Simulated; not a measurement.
# C (Fd-3m, 2 atoms in the cell): free strain along [111] against strain, fitted and tested on a withheld row

System: C (Fd-3m, 2 atoms in the cell), 2 C in the cell. From the study “C (Fd-3m, 2 atoms in the cell) under biaxial strain in the (111) plane”.

Method: DFT PBE, scalar-relativistic, plane waves, PAW; PAW set soft_1. Settings shared by all rows: cutoff 420 eV, 12×12×12 k-mesh. Only the zone centre was solved, so an instability at another wavevector cannot show here.

Stress is positive in compression; energies are extrapolated to zero smearing, and E0 is that at rest; the axis is the normal of the plane; the edges not held and the atoms are relaxed in each cell.

Computed values, one withheld:

| strain (%) | free strain along [111] (%) |
| --- | --- |
| -4 | 0.4542 |
| -3 | 0.3335 |
| -2 | 0.2175 |
| -1 | ? |
| 0 | 0.0000 |
| 1 | -0.1016 |
| 2 | -0.1982 |
| 3 | -0.2905 |
| 4 | -0.3776 |

**Question.** What free strain along [111] should the row at strain = -1 % hold? Fit a suitable law to the other rows.

**Law.** A free edge answers a strain in proportion at first, so a cubic holds the ratio and its change. In symbols, y = c0 + c1 x + c2 x² + c3 x³, both in %, with free strain along [111] in %.

**Fit.** Least squares on 8 rows gives c0 = 1.6528e-5, c1 = -0.103963, c2 = 0.0023921 and c3 = -1.1338e-6.

| strain (%) | computed | fit | computed − fit |
| --- | --- | --- | --- |
| -4 | 0.4542 | 0.45421 | -0.00001 |
| -3 | 0.3335 | 0.33347 | 0.00003 |
| -2 | 0.2175 | 0.21752 | -0.00002 |
| 0 | 0.0000 | 0.00002 | -0.00002 |
| 1 | -0.1016 | -0.10156 | -0.00004 |
| 2 | -0.1982 | -0.19835 | 0.00015 |
| 3 | -0.2905 | -0.29037 | -0.00013 |
| 4 | -0.3776 | -0.37763 | 0.00003 |

At zero strain the ratio is −c1 = 0.104, the biaxial relaxation ratio of this plane.

**Prediction.** At strain = -1 % the law predicts 0.10637 %. The computed value is 0.1062 %, 0.00017 below the prediction (0.2 % of it). The row lies between fitted rows, so this is an interpolation. The miss is 2.3 times the rms residual of the fit, 0.00007.

Wall times in the study that this comes from, which may hold more runs than are used here (PBE, C, 2 atoms, k-mesh 12×12×12, cutoff 420 eV), all on 4 threads of Arm Neoverse V2, shared host:

| run | runs | wall time |
| --- | --- | --- |
| cell relaxation | 10 | 0.68 to 2.6 s each |
| DFPT phonons | 9 | 5 to 7.1 s each |

[Hosts, paths, dates, database ids (printed as entryN), source tags and the programs' standing remarks are cut or masked in the printed files.]
